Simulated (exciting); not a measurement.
**Cl L₂,₃-edge absorption of NaClO4, all-electron BSE**

Wanted: the near-edge spectrum and the bound core excitons at the Cl L₂,₃ edge of NaClO4.

Program: exciting sodium. Level of theory: X-ray absorption, core-level Bethe-Salpeter equation, exchange and statically screened direct term, Tamm-Dancoff, all-electron LAPW+lo LDA. Results are calculated unless marked as measured.

## Step 1: Starting point

The structure is tetragonal, space group I-42m (No. 121). The conventional cell has a = 4.925 Å, b = 4.925 Å, c = 6.306 Å, α = 90.00°, β = 90.00°, γ = 90.00°. Nearest to Cl lie 4 O at 1.44 Å. Na has 8 O at 2.46 to 2.59 Å nearest. O has 1 Cl at 1.44 Å and 2 Na at 2.46 to 2.59 Å nearest. Farther neighbours and most contacts between anions are not listed.

Coordinates:

```xyz
6
Lattice="-2.4627 2.4627 3.1530 2.4627 -2.4627 3.1530 2.4627 2.4627 -3.1530" Properties=species:S:1:pos:R:3 pbc="T T T"
Cl    0.0000    0.0000    0.0000
Na    0.0000    0.0000    3.1530
O     1.6337    1.6337    2.3091
O     1.6337   -1.6337    3.9969
O    -1.6337    1.6337    3.9969
O     0.8291    0.8291   -0.8439
```

Differences between curves are given as r.m.s. difference over r.m.s. height.

## Step 2: Ground state

The species files are the program's own, with muffin-tin radii set in the input.

Contents of input.xml:

```
<input>
  <title>NaClO4</title>
  <structure speciespath="." autormt="false" epslat="1.0e-5">
    <crystal>
      <basevect>-4.6538366863 4.6538366863 5.9583472879</basevect>
      <basevect>4.6538366863 -4.6538366863 5.9583472879</basevect>
      <basevect>4.6538366863 4.6538366863 -5.9583472879</basevect>
    </crystal>
    <species speciesfile="Cl.xml" rmt="1.324">
      <atom coord="0.0000000000 0.0000000000 0.0000000000"/>
    </species>
    <species speciesfile="Na.xml" rmt="1.920">
      <atom coord="0.5000000000 0.5000000000 0.0000000000"/>
    </species>
    <species speciesfile="O.xml" rmt="1.324">
      <atom coord="0.6978541800 0.6978541800 0.6633573700"/>
      <atom coord="0.3021458200 0.9655031900 0.0000000000"/>
      <atom coord="0.9655031900 0.3021458200 0.0000000000"/>
      <atom coord="0.0344968100 0.0344968100 0.3366426300"/>
    </species>
  </structure>
  <groundstate do="fromscratch" xctype="LDA_PW" ngridk="4 4 4" rgkmax="7" gmaxvr="14" nempty="8" swidth="0.001" maxscl="100" epsengy="1e-5"/>
</input>
```

Command:

```console
> OMP_NUM_THREADS=1 mpirun -n 4 exciting
```

The log of the run:

```text
EXCITING SODIUM started
********************************************************************************
* Ground-state run starting from atomic densities                              *
********************************************************************************
+ Starting initialization                                                      +
 Lattice vectors (cartesian) :
     -4.6538366863      4.6538366863      5.9583472879
      4.6538366863     -4.6538366863      5.9583472879
      4.6538366863      4.6538366863     -5.9583472879
 Reciprocal lattice vectors (cartesian) :
     -0.0000000000      0.6750543402      0.5272590706
      0.6750543402     -0.0000000000      0.5272590706
      0.6750543402      0.6750543402      0.0000000000
 Unit cell volume                           :     516.1882112719
 Brillouin zone volume                      :       0.4805421899
 Species :    1 (Cl)
     parameters loaded from                 :    Cl.xml
     name                                   :    chlorine
     nuclear charge                         :     -17.00000000
     electronic charge                      :      17.00000000
     atomic mass                            :   64626.31859000
     muffin-tin radius                      :       1.32400000
     # of radial points in muffin-tin       :     300
     atomic positions (lattice) :
       1 :   0.00000000  0.00000000  0.00000000
 Species :    2 (Na)
     parameters loaded from                 :    Na.xml
     name                                   :    sodium
     nuclear charge                         :     -11.00000000
     electronic charge                      :      11.00000000
     atomic mass                            :   41907.78700000
     muffin-tin radius                      :       1.92000000
     # of radial points in muffin-tin       :     300
     atomic positions (lattice) :
       1 :   0.50000000  0.50000000  0.00000000
 Species :    3 (O)
     parameters loaded from                 :    O.xml
     name                                   :    oxygen
     nuclear charge                         :      -8.00000000
     electronic charge                      :       8.00000000
     atomic mass                            :   29165.12203000
     muffin-tin radius                      :       1.32400000
     # of radial points in muffin-tin       :     250
     atomic positions (lattice) :
       1 :   0.69785418  0.69785418  0.66335737
       2 :   0.30214582  0.96550319  0.00000000
       3 :   0.96550319  0.30214582  0.00000000
       4 :   0.03449681  0.03449681  0.33664263
 Total number of atoms per unit cell        :       6
 Spin treatment                             :    spin-unpolarised
 Number of Bravais lattice symmetries       :      16
 Number of crystal symmetries               :       8
 k-point grid                               :       4    4    4
 Total number of k-points                   :      16
 k-point set is reduced with crystal symmetries
 R^MT_min * |G+k|_max (rgkmax)              :       7.00000000
 Species with R^MT_min                      :       1 (Cl)
 Maximum |G+k| for APW functions            :       5.28700906
 Maximum |G| for potential and density      :      14.00000000
 G-vector grid sizes                        :      40    40    40
 Total number of G-vectors                  :   23915
 Maximum angular momentum used for
     APW functions                          :       8
     computing H and O matrix elements      :       8
     potential and density                  :       8
     inner part of muffin-tin               :       2
 Total nuclear charge                       :     -60.00000000
 Total electronic charge                    :      60.00000000
 Total core charge                          :      20.00000000
 Total valence charge                       :      40.00000000
 Number of empty states                     :       8
 Total number of valence states             :      29
 Maximum Hamiltonian size                   :    1334
 Maximum number of plane-waves              :    1306
 Total number of local-orbitals             :      28
 Exchange-correlation type                  :       3
     Perdew-Wang, Phys. Rev. B 45, 13244 (1992)
 Smearing scheme                            :    Gaussian
 Smearing width                             :       0.00100000
 Using multisecant Broyden potential mixing
+ Ending initialization                                                        +
********************************************************************************
* Groundstate module started                                                   *
********************************************************************************
 Output level for this task is set to normal
+ Self-consistent loop started                                                 +
 Density and potential initialised from atomic data
+ SCF iteration number :    1                                                  +
 Total energy                               :      -919.73326875
 _______________________________________________________________
 Fermi energy                               :         0.09111693
 Kinetic energy                             :       923.99960277
 Coulomb energy                             :     -1770.32626417
 Exchange energy                            :       -68.95659707
 Correlation energy                         :        -4.45001028
 DOS at Fermi energy (states/Ha/cell)       :         0.00000000
 Electron charges :
     core                                   :        20.00000000
     core leakage                           :         0.01037755
     valence                                :        40.00000000
     interstitial                           :        11.83600266
     charge in muffin-tin spheres :
                  atom     1    Cl          :        11.78225768
                  atom     2    Na          :         9.86715775
                  atom     3     O          :         6.62864548
                  atom     4     O          :         6.62864548
                  atom     5     O          :         6.62864548
                  atom     6     O          :         6.62864548
     total charge in muffin-tins            :        48.16399734
     total charge                           :        60.00000000
 Estimated fundamental gap                  :         0.26313242
        valence-band maximum at   15      0.5000  0.5000  0.5000
     conduction-band minimum at    1      0.0000  0.0000  0.0000
[... further iterations ...]
| Convergence targets achieved. Performing final SCF iteration                 +
 Total energy                               :      -920.98830747
 _______________________________________________________________
 Fermi energy                               :         0.13196182
 Kinetic energy                             :       921.36042793
 Coulomb energy                             :     -1769.44540841
 Exchange energy                            :       -68.47448648
 Correlation energy                         :        -4.42884050
 DOS at Fermi energy (states/Ha/cell)       :         0.00000000
 Electron charges :
     core                                   :        20.00000000
     core leakage                           :         0.00984426
     valence                                :        40.00000000
     interstitial                           :        12.70982740
     charge in muffin-tin spheres :
                  atom     1    Cl          :        12.25364546
                  atom     2    Na          :         9.88319189
                  atom     3     O          :         6.28833381
                  atom     4     O          :         6.28833381
                  atom     5     O          :         6.28833381
                  atom     6     O          :         6.28833381
     total charge in muffin-tins            :        47.29017260
     total charge                           :        60.00000000
 Estimated fundamental gap                  :         0.20596669
        valence-band maximum at   15      0.5000  0.5000  0.5000
     conduction-band minimum at    1      0.0000  0.0000  0.0000
+ Self-consistent loop stopped                                                 +
 STATE.OUT is written
********************************************************************************
* Groundstate module stopped                                                   *
********************************************************************************
 Total time spent (seconds)                 :       188.85
| EXCITING SODIUM stopped                                                      =
```

Wall time 3.2 min (4 MPI ranks of Intel Xeon at 2.70GHz, shared host).

The mesh shows a gap of 5.60 eV. Core levels (Dirac, from the valence top):

```csv
atom,level,energy (eV)
Cl,1s1/2,-2742.4
Cl,2s1/2,-251.0
Cl,2p1/2,-192.2
Cl,2p3/2,-190.5
Na,1s1/2,-1019.8
O,1s1/2,-501.0
```

## Step 3: A richer basis for the empty states

Each species file gets more local orbitals, built from u and its energy derivative at 0.15 Ha and u at 0.9 Ha.

input.xml is that of step 2.

Contents of SPECIES.xml, added lines:

```
<lo l="L">  <!-- L = 0, 1, 2 -->
  <wf matchingOrder="0" trialEnergy="0.1500" searchE="false"/>
  <wf matchingOrder="1" trialEnergy="0.1500" searchE="false"/>
  <wf matchingOrder="0" trialEnergy="0.9000" searchE="false"/>
</lo>
```

Command:

```console
> OMP_NUM_THREADS=1 mpirun -n 4 exciting
```

The log of the run:

```text
EXCITING SODIUM started
********************************************************************************
* Ground-state run starting from atomic densities                              *
********************************************************************************
+ Starting initialization                                                      +
[... lattice and species ...]
 Spin treatment                             :    spin-unpolarised
 Number of Bravais lattice symmetries       :      16
[...]
valence-band maximum at   15      0.5000  0.5000  0.5000
     conduction-band minimum at    1      0.0000  0.0000  0.0000
+ Self-consistent loop stopped                                                 +
 STATE.OUT is written
********************************************************************************
* Groundstate module stopped                                                   *
********************************************************************************
 Total time spent (seconds)                 :       187.19
| EXCITING SODIUM stopped                                                      =
[key lines of the parts left out:]
Total energy                               :      -920.99255141
Fermi energy                               :         0.13260658
```

Run time: 3.1 min. Hardware: 4 MPI ranks.

Against the first ground state the total energy moves by -19 meV an atom and the gap by 0.00 eV.

[end of part 1 of 3]

[Banner, clock and machine lines of the logs are left out without a mark of their own.]

[Logs are printed without paths, hosts, clocks, repeated set-up lines and the standing remarks that a program may print on its own settings, such as how far it seeks lower states.]

[Hosts, paths, dates, database ids (printed as entryN), source tags and the programs' standing remarks are cut or masked in the printed files.]
